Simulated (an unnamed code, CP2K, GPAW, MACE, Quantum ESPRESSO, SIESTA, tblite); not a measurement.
# Which run comes nearest? CsCl-type VRu, displaced supercell (54 atoms)

The cell holds 54 atoms: 27 V and 27 Ru. Its edges and angles: a = 8.970 Å, b = 8.970 Å, c = 8.970 Å, α = 90.0°, β = 90.0°, γ = 90.0°. It derives from VRu (CsCl-type), repeated 3×3×3. CsCl-type VRu (a = 2.99 Å), 3 x 3 x 3 conventional cells; every coordinate displaced by a Gaussian of 0.02 Å. Then every atom was moved at random, 0.05 Å r.m.s. a Cartesian component.

Geometry: as built.

The reference, a calculation:

| Property | Result |
| --- | --- |
| method | Kohn-Sham DFT, PBE, SSSP efficiency 1.3.0 pseudopotentials, plane waves (Quantum ESPRESSO 7.5); sssp-pbe-1.3.0-efficiency, cutoffs 45/360 Ry, Γ point |
| r.m.s. force component | 0.5492 eV/Å |
| longest force | 2.035 eV/Å |
| pressure | 5.054 GPa |
| time | 1.8 min on 4 MPI ranks of Arm Neoverse V2, shared host |
| CPU time | 7.1 min |

**Question.** The same geometry is run in other programs. How far does each lie from the reference?
- SIESTA PBE, DZP, shift 0.01 Ry, mesh 500 Ry (SIESTA 5.4.2; 2 MPI ranks)
- MACE MPA-0 medium potential (MACE MPA-0 medium; 1 thread)
- CP2K PBE, DZVP-MOLOPT-SR, 400/50 Ry, diagonalisation (CP2K 2026.2; 4 MPI ranks)
- SIESTA PBE, SZP, shift 0.01 Ry, mesh 500 Ry (SIESTA 5.4.2; 2 MPI ranks)
- MACE MP-0b3 medium potential (MACE MP-0b3 medium; 1 thread)
- MACE MP-0b2 small potential (MACE MP-0b2 small; 1 thread)
- CP2K PBE, SZV-MOLOPT-SR, 800/50 Ry, diagonalisation (CP2K 2026.2; 2 threads)
- CP2K PBE, DZVP-MOLOPT-SR, 800/50 Ry, diagonalisation (CP2K 2026.2; 4 MPI ranks)
- tblite GFN1-xTB (tblite 0.8.0; 1 thread)
- CP2K TPSS, PBE potentials, DZVP-MOLOPT-SR, 800/50 Ry, diagonalisation (CP2K 2026.2; 4 MPI ranks)

Differences are against the plane-wave reference, forces as r.m.s. over components; share is that over the reference's r.m.s. force, slope the least-squares factor from reference forces to these. Total energies of different programs have different zeros and aren't compared.

```csv
run,"Δ force, r.m.s. (meV/Å)",share (%),slope,Δ pressure (GPa),cores,CPU time,memory (GiB)
reference,-,-,-,-,4,7.1 min,1.9
"SIESTA PBE, DZP, shift 0.01 Ry, mesh 500 Ry",51.0,9.28,1.071,-1.98,2,-,-
MACE MPA-0 medium potential,215,39.1,0.800,0.209,1,-,-
"CP2K PBE, DZVP-MOLOPT-SR, 400/50 Ry, diagonalisation (coarse)",18.0,3.28,1.001,-0.0424,4,-,-
"SIESTA PBE, SZP, shift 0.01 Ry, mesh 500 Ry (coarse)",64.6,11.8,1.016,5.80,2,-,-
MACE MP-0b3 medium potential,245,44.6,0.664,2.76,1,-,-
MACE MP-0b2 small potential,318,58.0,0.456,2.38,1,-,-
"CP2K PBE, SZV-MOLOPT-SR, 800/50 Ry, diagonalisation (coarse)",139,25.4,0.922,10.1,2,-,-
"CP2K PBE, DZVP-MOLOPT-SR, 800/50 Ry, diagonalisation",11.0,2.00,1.001,-0.038,4,-,-
tblite GFN1-xTB,299,54.4,0.515,-14.2,1,-,-
"CP2K TPSS, PBE potentials, DZVP-MOLOPT-SR, 800/50 Ry, diagonalisation",26.8,4.88,1.029,-4.72,4,-,-
```

Rows marked coarse were listed beforehand as settings not expected to be converged; some can still land near the reference.

CPU time is summed over cores on a shared host, where runs went side by side, so it is rough. Memory under MPI is the largest rank's times the ranks.

The PBE runs in local orbitals, coarse settings apart, differ by 2.0 % (CP2K PBE, DZVP-MOLOPT-SR, 800/50 Ry, diagonalisation) to 9.3 % (SIESTA PBE, DZP, shift 0.01 Ry, mesh 500 Ry); basis, grid and potentials can all enter. Tight binding differs by 54 % (tblite GFN1-xTB); it is another model, with fitted parameters of its own, and the xTB methods hold dispersion. Machine-learned potentials differ by 39 % (MACE MPA-0 medium potential) to 58 % (MACE MP-0b2 small potential); they were trained on other programs' data. Among those trained on PBE data the slope goes as low as 0.46, which softening far from their training structures can give, though the reference's k-sampling is untested too. Rows with another functional or a dispersion term differ by 4.9 % (CP2K TPSS, PBE potentials, DZVP-MOLOPT-SR, 800/50 Ry, diagonalisation), which mixes the change of model with differences of basis and potentials, some of them made for another functional. Periodic xTB results under one method name differ between programs and library versions. The electron count is odd in these runs, and they have no spin polarisation, so the unpaired electron is spread evenly over both spins. Machine-learned potentials mimic data converged in k, so the reference's own k-point error enters their differences. The electronic-structure runs sample only Γ, in a cell whose shortest periodic width is 9 Å, which is coarse for a cell with partly filled levels.

[Logs are printed without paths, hosts, clocks, repeated set-up lines and the standing remarks that a program may print on its own settings, such as how far it seeks lower states.]

[Hosts, paths, dates, database ids (printed as entryN), source tags and the programs' standing remarks are cut or masked in the printed files.]
